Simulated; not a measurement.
# GaP (F-43m) under biaxial strain in the (001) plane

Wanted: the shifts of the zone-centre modes of GaP (F-43m) with strain.

Calculated with an electronic-structure code; DFT LDA, scalar-relativistic, plane waves, PAW; PAW set soft_1.

### Step 1. Starting point

Symmetry: F-43m, No. 216, cubic system. The conventional cell has a = 5.451 Å, b = 5.451 Å, c = 5.451 Å, α = 90.00°, β = 90.00°, γ = 90.00°. Nearest to P lie 4 Ga at 2.36 Å. Nearest to Ga lie 4 P at 2.36 Å. Farther neighbours are not listed.

### Step 2. Bringing the structure to rest

Harmonic phonons are second derivatives at a point where the forces vanish, and they are wanted at zero stress, so atoms and cell are relaxed first.

Input file input.yaml:

```yaml
crystal:
  lattice:
    - [0.0, 2.72525, 2.72525]
    - [2.72525, 0.0, 2.72525]
    - [2.72525, 2.72525, 0.0]
  atoms:
    - { symbol: P, position: [0.75, 0.75, 0.75] }
    - { symbol: Ga, position: [0.0, 0.0, 0.0] }
kpoints:
  mp_grid: { grid: [8, 8, 8] }
hamiltonian:
  xc: lda
  pseudopotentials: { kind: paw, paw: { folder: soft_1 }, xc_functional: pbe }
scf:
  occupations: { method: gaussian, width: 0.02 }
output:
  forces: true
  stress: true
  eigenvalues: true
relax:
  adjacent_minimum: "off"
  f_tol: 0.005
  max_steps: 80
  cell: { stress_tol: 0.05 }
```

Launch:

```bash
dft run input.yaml --threads 4 --pin off --max-ram 10240MiB --backend cpu --events-out ev --progress --plain --runs-dir out
```

Numbers of over 12 decimals in the logs are rounded to 6 here.

Output:

```text
Engine: dft, x86_64-unknown-linux-gnu
Pseudopotentials: kind: paw
Pseudopotential: P, paw, valence charge 5, recommended cutoff 420 eV (normal), soft_1/P.paw
Pseudopotential: Ga, paw, valence charge 13, recommended cutoff 420 eV (normal), soft_1/Ga.paw
Functional definition: SPW92
  exchange = slater_x
  correlation = pw_c
Crystal: 2 atoms, lattice volume = 40.481 Å³
Basis set: ecut = 420 eV, 749 PW (Γ)
Bands: 13, of which v1, the nominal top of the filled ones, is band 9 counted from 1 (8 counted from 0)
Symmetry: 24 space group operations
Space group: F-43m (ITA 216), of the structure as read, at distance tolerance 3.4e-5 Å
k-points: 29 of 512 (time reversal used)
Non-local potential: P, projectors of the file, l = 0: 2, l = 1: 2, l = 2: 1
Non-local potential: Ga, projectors of the file, l = 0: 2, l = 1: 2, l = 2: 3, l = 3: 1
PAW form: soft (Blöchl's): semilocal exchange-correlation on the pseudo side does not see the compensation charge
PAW frozen core: P, regenerated for the run's functional, and the local potential with it (the file was generated under x = pbe(κ = 0.804, μ = 0.219515), c = pbe(β = 0.066725))
PAW frozen core: Ga, regenerated for the run's functional, and the local potential with it (the file was generated under x = pbe(κ = 0.804, μ = 0.219515), c = pbe(β = 0.066725))
PAW one-centre angular grid: P, 110 points (default); XC on 64 Gauss nodes
PAW one-centre angular grid: Ga, 590 points (default); XC on 64 Gauss nodes
Initial density: superposition of atomic densities (chi_scale 0.1, normalization cell, long waves kept (reshape's long-wave potential 0.00 eV rms))
Initial wavefunctions: pseudopotential atomic-orbital guess
Functional: x = slater, c = lda
SCF iter   1: F=—  HF=-4433.942965 eV  |F-HF|=—  |Δ(HF+E_count)|=         —  Δρ=4.35e-2  dr2=6.37e-1  ethr=3.10e-3  ⟨swp⟩=6.3  Hψ=2616  notcnv=0
preconditioner: auto → none  [insulator: Δε(μ)=1.791 eV  Ē_g=15.372 eV  σ=0.020 eV  W_gap=1.00  n_scr=14 (ndim 8)  ℏωp=24.8 eV  f_vac=0.000  D(μ)=0.00/eV (n_scr^D=0)  ε∞_Penn≈3.6]
SCF iter   2: F=—  HF=-4433.776778 eV  |F-HF|=—  |Δ(HF+E_count)|=   1.66e-1  Δρ=1.99e-2  dr2=9.03e-2  ethr=3.10e-3  ⟨swp⟩=2.1  Hψ=747  notcnv=0
SCF iter   3: F=—  HF=-4433.763042 eV  |F-HF|=—  |Δ(HF+E_count)|=   1.37e-2  Δρ=5.15e-3  dr2=1.12e-2  ethr=5.02e-4  ⟨swp⟩=3.1  Hψ=754  notcnv=0
SCF iter   4: F=—  HF=-4433.758812 eV  |F-HF|=—  |Δ(HF+E_count)|=   4.23e-3  Δρ=2.18e-3  dr2=6.88e-4  ethr=6.22e-5  ⟨swp⟩=3.0  Hψ=846  notcnv=0
SCF iter   5: F=—  HF=-4433.758506 eV  |F-HF|=—  |Δ(HF+E_count)|=   3.06e-4  Δρ=5.05e-4  dr2=4.02e-5  ethr=3.82e-6  ⟨swp⟩=2.0  Hψ=720  notcnv=0
SCF iter   6: F=—  HF=-4433.758506 eV  |F-HF|=—  |Δ(HF+E_count)|=   1.01e-7  Δρ=2.83e-5  dr2=1.86e-7  ethr=2.23e-7  ⟨swp⟩=2.4  Hψ=485  notcnv=0
SCF iter   7: F=-4433.758506 eV  HF=-4433.758506 eV  |F-HF|=1.69e-9  |Δ(HF+E_count)|=   8.63e-8  Δρ=5.83e-6  dr2=6.74e-9  ethr=5.56e-10  ⟨swp⟩=6.4  Hψ=1980  notcnv=0
SCF 1 converged in 7 iterations: F = -4433.758506 eV  dr2 = 6.74e-9
  greatest PAW one-centre occupation: 0.994 electrons in one spin orbital (limit 2), on the Ga atom at site 1 (counted from 0), in its partial waves of l = 2
relax step   1: F+E_penalty+E_count = -4433.75850600 eV  Δ(F+E_penalty+E_count) = +0.000e0 eV  max|allowed force component| = 1.191e-16 eV/Å  Δτ_max = 0.0000 Å  P = -2.743 GPa  Ω = 40.481 Å³  (7 SCF iters, dr2 threshold 1.00e-7 eV, accepted)
Crystal: 2 atoms, lattice volume = 39.562 Å³
Initial density: handed on by an earlier stage of this run
Initial wavefunctions: those handed on with the density
iter 1 solved again at ethr=4.46e-6 eV; its pass at ethr=3.10e-3 eV (dr2=8.02e-4 eV) is discarded
SCF iter   1: F=—  HF=-4433.769372 eV  |F-HF|=—  |Δ(HF+E_count)|=         —  Δρ=1.26e-3  dr2=8.98e-4  ethr=4.46e-6  ⟨swp⟩=2.0  Hψ=2861  notcnv=0
preconditioner: auto → none  [insulator: Δε(μ)=1.470 eV  Ē_g=15.589 eV  σ=0.020 eV  W_gap=1.00  n_scr=14 (ndim 8)  ℏωp=25.0 eV  f_vac=0.002  D(μ)=0.00/eV (n_scr^D=0)  ε∞_Penn≈3.6]
SCF iter   2: F=—  HF=-4433.769085 eV  |F-HF|=—  |Δ(HF+E_count)|=   2.87e-4  Δρ=4.55e-4  dr2=8.33e-5  ethr=4.46e-6  ⟨swp⟩=2.0  Hψ=480  notcnv=0
SCF iter   3: F=—  HF=-4433.769068 eV  |F-HF|=—  |Δ(HF+E_count)|=   1.65e-5  Δρ=1.31e-4  dr2=6.36e-6  ethr=4.63e-7  ⟨swp⟩=2.5  Hψ=499  notcnv=0
SCF iter   4: F=—  HF=-4433.769067 eV  |F-HF|=—  |Δ(HF+E_count)|=   9.72e-7  Δρ=4.70e-5  dr2=4.50e-7  ethr=3.53e-8  ⟨swp⟩=2.0  Hψ=638  notcnv=0
SCF iter   5: F=-4433.769067 eV  HF=-4433.769067 eV  |F-HF|=1.07e-8  |Δ(HF+E_count)|=   1.73e-7  Δρ=1.41e-5  dr2=4.71e-8  ethr=1.11e-9  ⟨swp⟩=6.6  Hψ=1983  notcnv=0
SCF 2 converged in 5 iterations: F = -4433.769067 eV  dr2 = 4.71e-8
relax step   2: F+E_penalty+E_count = -4433.76906728 eV  Δ(F+E_penalty+E_count) = -1.056e-2 eV  max|allowed force component| = 2.371e-17 eV/Å  Δτ_max = 0.0000 Å  P = -0.860 GPa  Ω = 39.562 Å³  energy of the carried Pulay correction = +1.152e-4 eV  (5 SCF iters, dr2 threshold 2.00e-7 eV, accepted)
Crystal: 2 atoms, lattice volume = 39.156 Å³
iter 1 solved again at ethr=9.43e-7 eV; its pass at ethr=3.10e-3 eV (dr2=1.70e-4 eV) is discarded
SCF iter   1: F=—  HF=-4433.770216 eV  |F-HF|=—  |Δ(HF+E_count)|=         —  Δρ=5.77e-4  dr2=1.87e-4  ethr=9.43e-7  ⟨swp⟩=2.7  Hψ=2766  notcnv=0
preconditioner: auto → none  [insulator: Δε(μ)=1.438 eV  Ē_g=15.633 eV  σ=0.020 eV  W_gap=1.00  n_scr=14 (ndim 8)  ℏωp=25.2 eV  f_vac=0.002  D(μ)=0.00/eV (n_scr^D=0)  ε∞_Penn≈3.6]
SCF iter   2: F=—  HF=-4433.770157 eV  |F-HF|=—  |Δ(HF+E_count)|=   5.89e-5  Δρ=2.10e-4  dr2=1.74e-5  ethr=9.43e-7  ⟨swp⟩=2.0  Hψ=479  notcnv=0
SCF iter   3: F=—  HF=-4433.770154 eV  |F-HF|=—  |Δ(HF+E_count)|=   3.48e-6  Δρ=6.36e-5  dr2=1.51e-6  ethr=9.69e-8  ⟨swp⟩=2.2  Hψ=495  notcnv=0
SCF iter   4: F=-4433.770154 eV  HF=-4433.770154 eV  |F-HF|=1.87e-7  |Δ(HF+E_count)|=   2.53e-7  Δρ=2.49e-5  dr2=1.21e-7  ethr=1.11e-9  ⟨swp⟩=7.6  Hψ=2166  notcnv=0
SCF 3 converged in 4 iterations: F = -4433.770154 eV  dr2 = 1.21e-7
relax step   3: F+E_penalty+E_count = -4433.77015352 eV  Δ(F+E_penalty+E_count) = -1.086e-3 eV  max|allowed force component| = 1.908e-17 eV/Å  Δτ_max = 0.0000 Å  P = +0.052 GPa  Ω = 39.156 Å³  energy of the carried Pulay correction = +1.669e-4 eV  (4 SCF iters, dr2 threshold 2.00e-7 eV, accepted)
[...]
relax step   4: F+E_penalty+E_count = -4433.77015442 eV  Δ(F+E_penalty+E_count) = -8.994e-7 eV  max|allowed force component| = 4.742e-17 eV/Å  Δτ_max = 0.0000 Å  P = +0.000 GPa  Ω = 39.178 Å³  energy of the carried Pulay correction = +1.640e-4 eV  (4 SCF iters, dr2 threshold 6.84e-9 eV, accepted)
Initial wavefunctions: pseudopotential atomic-orbital guess (no wavefunctions were taken with the density)
iter 1 solved again at ethr=1.52e-6 eV; its pass at ethr=3.10e-3 eV (dr2=2.74e-4 eV) is discarded
SCF iter   1: F=—  HF=-4433.769988 eV  |F-HF|=—  |Δ(HF+E_count)|=         —  Δρ=3.15e-5  dr2=1.18e-7  ethr=1.52e-6  ⟨swp⟩=2.7  Hψ=3592  notcnv=0
eigensolver tolerance schedule: the retry pair's looser diagonalisation over-reported the residual by 2323.50 of it (diagonalisation noise at an unbounded share of the residual, at the tolerance the schedule requests for it); recorded, not acted on — ethr = c·dr2/N_el stays at c = 1.0e-1
SCF iter   2: F=—  HF=-4433.769989 eV  |F-HF|=—  |Δ(HF+E_count)|=   1.11e-6  Δρ=2.52e-5  dr2=1.04e-7  ethr=6.55e-10  ⟨swp⟩=3.6  Hψ=811  notcnv=0
SCF iter   3: F=—  HF=-4433.769989 eV  |F-HF|=—  |Δ(HF+E_count)|=   1.38e-8  Δρ=6.19e-6  dr2=1.95e-8  ethr=5.78e-10  ⟨swp⟩=2.0  Hψ=636  notcnv=0
SCF iter   4: F=—  HF=-4433.769989 eV  |F-HF|=—  |Δ(HF+E_count)|=   1.97e-8  Δρ=8.57e-7  dr2=1.01e-10  ethr=1.08e-10  ⟨swp⟩=2.0  Hψ=636  notcnv=0
SCF iter   5: F=-4433.769989 eV  HF=-4433.769989 eV  |F-HF|=9.09e-13  |Δ(HF+E_count)|=  5.46e-12  Δρ=1.79e-7  dr2=5.11e-12  ethr=1.00e-12  ⟨swp⟩=7.7  Hψ=2070  notcnv=0
SCF 5 converged in 5 iterations: F = -4433.769989 eV  dr2 = 5.11e-12
relax step   5: F+E_penalty+E_count = -4433.76998868 eV  Δ(F+E_penalty+E_count) = +1.657e-4 eV  max|allowed force component| = 2.891e-17 eV/Å  Δτ_max = 0.0000 Å  P = -0.001 GPa  Ω = 39.178 Å³  stress off target by 1.13e-3 GPa  SCF on the basis re-selected at this cell (its energy is not comparable with the rows above)  (5 SCF iters)
basis re-selected at this cell: Δ(F+E_penalty+E_count) = +1.657e-4 eV, ΔP = -0.002 GPa vs the last step (what re-selecting the basis moved, of the pressure what is left beyond the Pulay correction that the steps carried, after the strain that the cell walked since its last selection, with what the two solves' SCF thresholds leave and, on support functions, any second-order correction that the steps lacked; it is no m [...]
SCF converged after 5 iterations
Free energy (F): -4433.769989 eV
Harris-Foulkes:  -4433.769989 eV  (|F-HF|=9.09e-13)
Internal energy: -4433.769989 eV  (E = F + TS)
E sigma→0 (E₀):  -4433.769989 eV
Fermi energy:    7.961660 eV
--- Per-component energies (eV) ---
  E_band       = -58.601964
  E_kinetic    = 182.113094
  E_local      = -1658.795372  (includes V_loc(G=0)·N_el)
  E_nonlocal   = -57.270870
  E_hartree    = 1006.425476
  E_xc         = -135.942082
  E_vxc        = -118.581420  (∫ρ·V_xc dr)
  E_paw        = -2445.114668  (= ΣΔE_a)
  E_vpaw       = -418.918162  (= ΣTr[D̂ρ^β])
  E_aug_tail   = -0.000182  (compensation charges beyond the density's cutoff)
  E_ewald      = -1327.031218
  E_core_change = 1.845833  (= ΣΔE_core)
  E_smearing   = -0.000000  (= −TS)
  E_closure    = -0.000000  (closes the sum)
  Σ components = -4433.769989   (vs F -4433.769989, Δ=0.00e0)
--- Forces (eV/Å), atoms counted from 1 ---
  atom   1  P      0.00000000    -0.00000000    -0.00000000
  atom   2  Ga    -0.00000000    -0.00000000    -0.00000000
  max |Σ_I F_I| component: 9.71e-17 eV/Å
--- Stress (GPa, compression-positive) ---
       -0.001128       0.000000       0.000000
        0.000000      -0.001128      -0.000000
        0.000000       0.000000      -0.001128
  P = ⅓ Tr σ = -0.0011 GPa (-0.011 kbar)
--- Band table (eV; the first three rows and the last of 29) ---
  k-point 0: bands = [... 5 lower, -5.5218, 7.2465, 7.2465, 7.2465, 9.1264, 11.0243, 11.0243, 11.0243]
  k-point 1: bands = [... 5 lower, -5.3106, 5.5643, 7.0000, 7.0000, 9.7031, 11.3918, 11.3918, 11.6614]
  k-point 2: bands = [... 5 lower, -4.7103, 3.2370, 6.5427, 6.5427, 9.3482, 11.9111, 11.9111, 13.5939]
  k-point 28: bands = [... 5 lower, -2.2607, 0.4620, 3.4688, 3.6118, 11.8454, 12.1517, 13.2438, 13.3036]
--- Relaxed structure (4 steps of the walk, 4 accepted, 1 SCFs on fresh bases) ---
  F+E_penalty+E_count = -4433.76998868 eV   max|allowed force component| = 2.891e-17 eV/Å   (the final SCF, on the basis selected at the relaxed cell)
  cell:  # Å, volume = 39.1785 Å³
    - [0, 2.695706, 2.695706]
    - [2.695706, 0, 2.695706]
    - [2.695706, 2.695706, 0]
  atoms:
    - { symbol: P, position: [0.75, 0.75, 0.75] }
    - { symbol: Ga, position: [0, 0, 0] }
```

It took 2.4 s on 4 threads of Intel Xeon 6975P-C (Granite Rapids), shared host; peak memory 0.39 GiB.

The steps of the relaxation:

| step | energy less that of the first step (eV) | largest force component (eV/Å) | pressure (GPa) | volume (Å³) |
| --- | --- | --- | --- | --- |
| 1 | 0.0000 | 0.0000 | -2.74 | 40.48 |
| 2 | -0.0106 | 0.0000 | -0.86 | 39.56 |
| 3 | -0.0116 | 0.0000 | 0.05 | 39.16 |
| 4 | -0.0116 | 0.0000 | 0.00 | 39.18 |
| 5* | -0.0115 | 0.0000 | 0.00 | 39.18 |

Relaxation steps marked * repeat the geometry before them on a plane-wave basis chosen anew for their cell, so energy and pressure can jump there.

Forces are held to the 24 operations that the run works with; a distortion that breaks them can't arise in this run.

| conventional cell, symmetrised | before | after | change |
| --- | --- | --- | --- |
| a (Å) | 5.451 | 5.391 | -1.1 % |
| b (Å) | 5.451 | 5.391 | -1.1 % |
| c (Å) | 5.451 | 5.391 | -1.1 % |
| volume (Å³/atom) | 20.24 | 19.59 | -3.2 % |

The relaxed structure:

```
P Ga
1.0
     0.00000    2.69571    2.69571
     2.69571    0.00000    2.69571
     2.69571    2.69571    0.00000
P Ga
1 1
Cartesian
  4.0436 4.0436 4.0436
  0.0000 0.0000 0.0000
```

This step gave:

| Item | Value |
| --- | --- |
| pressure | -0.001128 GPa |
| gap on the k-mesh | 1.430 eV |
| volume per atom | 19.59 Å³ |

In this step the volume went from 20.24 to 19.59 Å³/atom.

### Step 3. Tight relaxation

A first tight relaxation and response on 8×8×8 k points, not shown, drew a warning on the mesh, so the tight relaxation is repeated on 12×12×12 points.

input.yaml, the sections that differ from step 2:

```yaml
crystal:
  lattice:
    - [0.0, 2.6957057116, 2.6957057116]
    - [2.6957057116, 0.0, 2.6957057116]
    - [2.6957057116, 2.6957057116, 0.0]
  atoms:
    - { symbol: P, position: [0.75, 0.75, 0.75] }
    - { symbol: Ga, position: [0.0, 0.0, 0.0] }
kpoints:
  mp_grid: { grid: [12, 12, 12] }
scf:
  occupations: { method: fixed }
relax:
  adjacent_minimum: "off"
  f_tol: 0.001
  max_steps: 60
  cell: { stress_tol: 0.01 }
# hamiltonian, output: as in step 2
```

Output:

```text
[...]
Crystal: 2 atoms, lattice volume = 39.178 Å³
Basis set: ecut = 420 eV, 749 PW (Γ)
Bands: 13, of which v1, the nominal top of the filled ones, is band 9 counted from 1 (8 counted from 0)
Symmetry: 24 space group operations
[...]
k-points: 72 of 1728 (time reversal used)
[...]
k-point 71: bands = [... 5 lower, -2.2624, 0.4614, 3.4679, 3.6110, 11.8446, 12.1506, 13.2433, 13.3031]
--- Relaxed structure (1 steps of the walk, 1 accepted, 1 SCFs on fresh bases) ---
[...]
cell:  # Å, volume = 39.1785 Å³
    - [0.0, 2.6957057116, 2.6957057116]
    - [2.6957057116, 0.0, 2.6957057116]
    - [2.6957057116, 2.6957057116, 0.0]
  atoms:
    - { symbol: P, position: [0.750000, 0.750000, 0.750000] }
    - { symbol: Ga, position: [0.0, 0.0, 0.0] }
[key lines of the parts left out:]
SCF converged after 6 iterations
Free energy (F): -4433.772763 eV
Fermi energy:    7.244813 eV
P = ⅓ Tr σ = 0.0023 GPa (0.023 kbar)
```

It took 1.4 s on 4 threads; peak memory 0.42 GiB; 4.9 s of CPU time.

Little changed from the start: no atom moved by 0.005 Å and no cell edge by 0.1 %.

This step gave:

- pressure: 0.002335 GPa
- gap on the k-mesh: 1.387 eV

The forces vanish by symmetry and the pressure is 0.002 GPa, within the tolerances set. The cell now holds 19.59 Å³/atom.

(Part 1 of 3 ends here.)

[Logs are printed without paths, hosts, clocks, repeated set-up lines and the standing remarks that a program may print on its own settings, such as how far it seeks lower states.]

[Hosts, paths, dates, database ids (printed as entryN), source tags and the programs' standing remarks are cut or masked in the printed files.]
